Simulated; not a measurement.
# AlN (P6_3mc): In_Al, q = +1, part 2 of 2

Wanted: the geometry of In_Al at charge +1 in AlN (P6_3mc), and the states that it brings. We take a cell of 72 host atoms with 1 Al taken out and 1 In put in.

Plane-wave PAW DFT, r2SCAN; relaxation and single points of a defect supercell at fixed charge in a uniform background.

So far: The structure; Relaxing the atoms, r2SCAN.

### Step 2. Relaxing the atoms, r2SCAN (continued)

Level of this step: plane-wave PAW DFT, r2SCAN; relaxation of all atoms of a defect supercell at fixed charge in a uniform background; PAW set soft_1.

Step by step:

```tsv
step	energy less that of the first step (eV)	largest force component (eV/Å)
1	0.0000	8.5160
2	-3.4815	2.1397
3	-4.2480	0.1572
4	-4.2578	0.0398
5	-4.2584	0.0237
6	-4.2585	0.0083
```

The atoms that moved most (Å, from the sites as typed, ahead of the random displacement, the mean shift of all atoms taken out):

```tsv
atom	dx	dy	dz	length
N40	0.004	0.001	0.225	0.225
N43	0.002	0.188	-0.059	0.197
N11	-0.158	-0.093	-0.060	0.193
N35	0.150	-0.086	-0.057	0.182
Al45	0.002	0.045	0.050	0.067
Al37	0.039	-0.024	0.047	0.065
Al13	-0.039	-0.024	0.043	0.063
Al9	-0.030	-0.020	-0.042	0.055
```

The largest force component ends at 0.0083 eV/Å, within the tolerance of 0.02 eV/Å. The energy fell by 4.26 eV, counted from the randomly displaced start.

Neighbours of In34 at the end:

```tsv
atom	distance (Å)
N11	2.071
N35	2.071
N43	2.075
N40	2.144
N36	3.032
Al9	3.104
Al41	3.104
Al33	3.108
Al10	3.137
Al42	3.139
Al13	3.144
Al2	3.144
Al66	3.148
Al58	3.149
Al45	3.149
Al26	3.150
```

### Step 3. Levels and charges at this geometry

Defect states can disperse in a cell of this size, so the energy is taken again at a 2×2×2 shifted mesh, on the relaxed structure. This run also reports how far each state near the gap is spread, and the spin density at the nuclei.

The sampling is now a 2×2×2 shifted mesh.

Contents of qp1_M1.point/input.yaml:

```yaml
crystal:
  checkpoint: "../qp1_M1.relax.run"
  host: checkpoint
total_charge: 1
basis:
  ecutwfc: 500
  xc_grid: 2
hamiltonian:
  xc: r2scan
  pseudopotentials: { kind: paw, paw: { folder: soft_1 } }
kpoints:
  mp_grid: { grid: [2, 2, 2], shift: [0.5, 0.5, 0.5] }
magnetization:
  spin_polarized: true
  initial_magnetization: 1
  spin_locking: { lock_magnetization: hard }
scf:
  occupations: { method: fermi_dirac, width: 0.01 }
  max_iter: 60
output:
  forces: true
  eigenvalues: true
  charged_corrections:
    epsilon: [4.49, 4.49, 4.72]
    static_epsilon: [8.15, 8.15, 9.65]
    defect_position: [0.444444, 0.555556, 0.499602]
  eigenstates: { localisation: true }
  populations: true
  efg: {}
checkpoint:
  read: "../qp1_M1.relax.run"
  write: "../qp1_M1.point.run"
  compress: false
  write_wavefunctions: false
  write_every: 100000
```

Launch:

```
$ dft run input.yaml --threads 4 --pin off --max-ram 7536MiB --backend cpu --events-out ev --progress --plain --runs-dir out
```

Numbers of over 12 decimals in the logs are rounded to 6 here.

The log of the run:

```text
[...]
crystal.checkpoint: the structure is that of <dir>, a `relax` run, at its step 6: its result, under r2scan at a charge of 1 e; 72 atoms read, 0 with a starting moment; crystal.structure_sha256 for this input is
In: output.efg is read without spin–orbit coupling, which moves field gradients at and beside such atoms by some per cent and up to a factor of two; PAW files take it under magnetization.noncollinear and magnetization.spin_orbit
[...]
Crystal: 72 atoms, lattice volume = 748.907 Å³
Basis set: ecut = 500 eV, 18913 PW (Γ), exchange–correlation on 144×144×150 points (8 copies of the dense FFT grid, shifted against one another)
Bands: 221, of which v1, the nominal top of the filled ones, is band 149 counted from 1 (148 counted from 0)
Symmetry: 1 space group operations
[...]
k-points: 4 of 8 (time reversal used)
[...]
Stability of the state it starts from, as read at its close in the collinear treatment: not read, because the mixer in use, unlike msr1, does not test its closes by its own steps (another_mixer); its run was given moments
Starting moments: Σ|m| = 1 μB on 72 of 72 sites; this step starts from the density that it was given
[...]
SCF iter  12: F=-38500.202193 eV  HF=-38500.202193 eV  |F-HF|=7.35e-10  |Δ(HF+E_count)|=   1.83e-9  Δρ=4.82e-7 (↑3.75e-7 ↓4.82e-7)  dr2=3.26e-9  dr2_τ=3.79e-11  dr2_m=1.13e-10  M=1.000 μB ∫|m|=1.147 μB  ethr=4.31e-12  ⟨swp⟩=2.0  Hψ=2988  notcnv=0
SCF 1 converged in 12 iterations: F = -38500.202193 eV  dr2 = 3.26e-9
[...]
this state was not tested for a lower state beside it, because the mixer in use, unlike msr1, does not test its closes by its own steps (another_mixer; see scf.mixing.algorithm and scf.lower_state_search)
SCF converged after 12 iterations
Magnetization: 1.0000 μB (149.0000 up, 148.0000 down)
Absolute magnetization: 1.1504 μB (∫|ρ↑−ρ↓|, with the PAW one-centre terms)
[...]
Per-site moments (μB) at R_I (Å): [(7.791220605113566e-5, 0.776524), (4.3791842733383756e-5, 0.765497), (0.011886, 0.777846), [... 69 left out ...]
Free energy (F): -38500.202193 eV
[...]
Internal energy: -38500.200548 eV  (E = F + TS)
E sigma→0 (E₀):  -38500.201370 eV
Entropy (-TS):   -0.001645 eV (-0.023 meV/atom)
Fermi energy:    7.011818 (↑ 9.622249, ↓ 7.011742) eV
[...]
--- Forces (eV/Å), atoms counted from 1 ---
  atom   1  Al     0.04467193    -0.01816714    -0.02153320
  atom   2  Al    -0.03070855    -0.00074032    -0.00051940
  [... 6 atoms left out ...]
  atom   9  Al     0.04766893     0.00565738    -0.05491098
  [... 1 atom left out ...]
  atom  11  N     -0.00745195     0.02808089    -0.03380689
  [... 1 atom left out ...]
  atom  13  Al     0.12114850     0.05158521     0.04724587
  [... 19 atoms left out ...]
  atom  33  Al     0.07903464     0.01210557    -0.00441803
  atom  34  In     0.02185265     0.03916687     0.08589276
  atom  35  N      0.06578105    -0.07420868    -0.03110802
  atom  36  N     -0.05430695     0.02599036     0.04061105
  [... 3 atoms left out ...]
  atom  40  N     -0.06497626    -0.00572350    -0.01402278
  atom  41  Al     0.03872225     0.00698973     0.02987421
  [... 1 atom left out ...]
  atom  43  N     -0.01671745    -0.06325480    -0.06039565
  [... 29 atoms left out ...]
  max |Σ_I F_I| component: 3.01e-2 eV/Å
--- PAW observables at the nuclei: V_zz in 10²¹ V/m², potentials from the cell's mean, atoms counted from 1 ---
  [... 16 lines on atoms farther from the defect left out ...]
  atom   9  Al V_zz =    +0.842686   η = 0.8463   by run symmetry: allowed
            electrostatic potential = -1231.199060 V   contact ρ = 10108.177657 e/Å³   contact ρ_s (e/Å³): all electrons -0.030174, valence -0.031529
  [... 2 lines on atoms farther from the defect left out ...]
  atom  11  N  V_zz =    +2.283777   η = 0.3222   by run symmetry: allowed
[...]
atom  13  Al V_zz =    +1.088801   η = 0.0359   by run symmetry: allowed
[...]
atom  33  Al V_zz =    +0.940773   η = 0.4856   by run symmetry: allowed
[...]
atom  34  In V_zz =   +11.408793   η = 0.0518   by run symmetry: allowed
[...]
atom  35  N  V_zz =    +2.518065   η = 0.3050   by run symmetry: allowed
[...]
atom  36  N  V_zz =    +0.330353   η = 0.0435   by run symmetry: allowed
[...]
atom  40  N  V_zz =    +4.976822   η = 0.0046   by run symmetry: allowed
[...]
atom  41  Al V_zz =    +0.982523   η = 0.6106   by run symmetry: allowed
[...]
atom  43  N  V_zz =    +2.530982   η = 0.2816   by run symmetry: allowed
[...]
F Makov-Payne    = n/a  (the rows are of the electrons' constant alone; dft place-levels tells what screens the charge)
[...]
--- Band table (eV; the first three rows and the last of 8) ---
[...]
[... further k-points left out ...]
--- Löwdin populations: 72 sites ---
  site symbol       q [e]    m [muB]
     0     Al      1.8533    -0.0030
     1     Al      1.8551    -0.0032
  [... 6 atoms left out ...]
     8     Al      1.8512    -0.0030
  [... 1 atom left out ...]
    10      N      6.0142     0.0531
  [... 1 atom left out ...]
    12     Al      1.8566    -0.0094
  [... 19 atoms left out ...]
    32     Al      1.8518    -0.0034
    33     In     11.9759     0.0007
    34      N      6.0091     0.0661
    35      N      6.0484     0.0193
  [... 3 atoms left out ...]
    39      N      5.9548     0.2062
    40     Al      1.8518    -0.0033
  [... 1 atom left out ...]
    42      N      6.0090     0.0648
  [... 29 atoms left out ...]
  spilling = 0.008007 (of n_electrons = 297.000000)
```

Wall time 3 min (4 threads of Arm Neoverse V2, shared host); peak memory 4.6 GiB; 11 min of CPU time.

Under r2SCAN at a 2×2×2 shifted mesh the largest force component on this structure is 0.12 eV/Å, so it isn't at rest in these settings.

States next to the filling edge at the first k-point, on the run's own zero (eigenstates.tsv). The participation number counts the atoms that a state is spread over, of 72; bands count from 0.

```tsv
spin	band	energy (eV)	occupation	participation	largest share on	share
down	142	6.581	1.00	37.0	N36	0.07
down	143	6.607	1.00	39.1	N43	0.05
down	144	6.647	1.00	37.8	N11	0.06
down	145	6.795	1.00	39.8	N59	0.05
down	146	6.858	1.00	29.6	N35	0.10
down	147	6.877	1.00	35.0	N11	0.08
down	148	7.059	0.01	18.1	N40	0.18
down	149	12.700	0.00	15.9	In34	0.18
down	150	13.087	0.00	67.9	In34	0.03
down	151	13.139	0.00	65.4	Al38	0.02
down	152	13.358	0.00	64.8	Al2	0.03
up	143	6.562	1.00	40.2	N35	0.05
up	144	6.609	1.00	38.5	N11	0.05
up	145	6.747	1.00	39.2	N63	0.04
up	146	6.764	1.00	36.8	N40	0.06
up	147	6.801	1.00	23.9	N35	0.12
up	148	6.889	1.00	44.7	N40	0.04
up	149	12.620	0.00	14.1	In34	0.20
up	150	13.081	0.00	67.7	In34	0.03
up	151	13.129	0.00	65.6	Al38	0.02
up	152	13.345	0.00	64.4	Al2	0.03
up	153	13.386	0.00	63.4	In34	0.04
```

Under r2SCAN at the first k-point of a 2×2×2 shifted mesh, the highest filled state is spin up, spread over 45 of 72 atoms, and the lowest empty one, 0.17 eV above it, is spin down, spread over 18 of 72 atoms.

Valence electrons by atom (Löwdin), nearest atoms first, with the excess over far atoms of the same element, which can also hold differences between inequivalent host sites (the log counts sites from 0):

```tsv
atom	distance from the centre (Å)	electrons	excess
In34	0.02	11.976	-
N35	2.07	6.009	-0.048
N11	2.08	6.014	-0.043
N43	2.08	6.009	-0.048
N40	2.12	5.955	-0.102
N36	3.05	6.048	-0.009
Al9	3.12	1.851	-0.001
Al41	3.12	1.852	-0.001
```

The largest moments in the atoms' spheres: N40 0.15, N15 0.05, N35 0.05, N43 0.05, N39 0.05, N47 0.04 μB.

Contact couplings A = (2/3) μ0 ge μB gN μN ρs / (2S h), for each element's most abundant magnetic isotope:

```tsv
atom	isotope	distance from the centre (Å)	contact spin density (e/Å³)	A (MHz)
In34	115In	0.02	-1.49	-217.0
Al13	27Al	3.13	-0.0809	-14.0
Al37	27Al	3.13	-0.0792	-13.7
Al45	27Al	3.13	-0.0777	-13.4
N40	14N	2.12	0.182	8.7
Al33	27Al	3.12	-0.0356	-6.2
Al58	27Al	3.15	-0.0350	-6.0
Al41	27Al	3.12	-0.0348	-6.0
Al42	27Al	3.14	-0.0344	-6.0
Al26	27Al	3.15	-0.0344	-5.9
```

From the caveats of place-levels on the r2SCAN run of this state at a 2×2×2 shifted mesh, each cut to its opening words:

- charge +1 (1 μB): it parts from the run at its places by a charge that spreads by about 3.5 Å along one vector (1.7 Å or more is wide), by its potential at epsilon [4.49, 4.49, [...]
- charge +1 (1 μB): a band-filling correction moves a carrier to the host's band edge, which changes its energy by -0.299 eV
- charge +1 (1 μB): its displacements don't fall off away from the defect: farther atoms stand 0.015 Å off the host's places
- charge +1 (1 μB): flagged: stability check not made

### Step 4. What came out

```
charge                                                                 : +1
total moment                                                           : 1.00 μB, locked in the input
energy gained in the first finished relaxation of this state as set up : 4.26 eV, from the randomly displaced start
largest displacement from the ideal sites                              : 0.22 Å
neighbours of In34                                                     : N 2.07, N 2.07, N 2.07, N 2.14, N 3.03, Al 3.10, Al 3.10, Al 3.11, Al 3.14, Al 3.14, Al 3.14, Al 3.14, Al 3.15, Al 3.15 Å
move of In34 off its site                                              : 0.02 Å
highest filled state at the first k-point                              : spin up, spread over 45 of 72 atoms
lowest empty state at the first k-point                                : 0.17 eV above it, spin down, spread over 18 of 72 atoms
largest moment in an atom's sphere                                     : 0.15 μB on N40
```

At charge +1 the cell relaxes by 4.26 eV from its start (a figure that depends in part on that start) in its first finished relaxation; after the last one (r2SCAN) atoms stand up to 0.22 Å from the ideal sites; at the first k-point the highest filled state is spread over 45 of 72 atoms and the lowest empty one lies 0.17 eV above it. place-levels (r2SCAN) holds charge +1 at 1 μB, and puts (+1/0) at -0.03 eV (with band filling) above the valence top, with a gap of 4.88 eV. The energy fell by 4.258 eV from the randomly displaced start; against the sites as typed, N40 ends farthest off, by 0.22 Å, once the mean shift is taken out. Against a neutral run at the same places, place-levels reads the difference in charge as wide (3.54 Å where it is widest against the cell, wide from 1.72 Å); the carrier so read can be that of either run. Under r2SCAN at a 2×2×2 shifted mesh, the place-levels run that reads this state adds a band-filling term of -0.30 eV, which it does where it finds carriers beyond a band edge of the host. Under r2SCAN the spin or a carrier reads as spread out; as far as it is, those hyperfine couplings shrink as the cell grows and aren't those of a centre alone. Limits: r2SCAN makes the gap too small and tends to spread out bound carriers; spin–orbit coupling, which can matter with heavy atoms, is left out; force components of up to 0.12 eV/Å remain in a run at the final settings.

[Logs are printed without paths, hosts, clocks, repeated set-up lines and the standing remarks that a program may print on its own settings, such as how far it seeks lower states.]

[Hosts, paths, dates, database ids (printed as entryN), source tags and the programs' standing remarks are cut or masked in the printed files.]

[A defect's name tells the site on which it was built; relaxed atoms can leave that site.]

[For some hosts the program warned that the k-mesh of the response run may be too coarse for force constants and the static dielectric constant; such warnings are not shown here.]
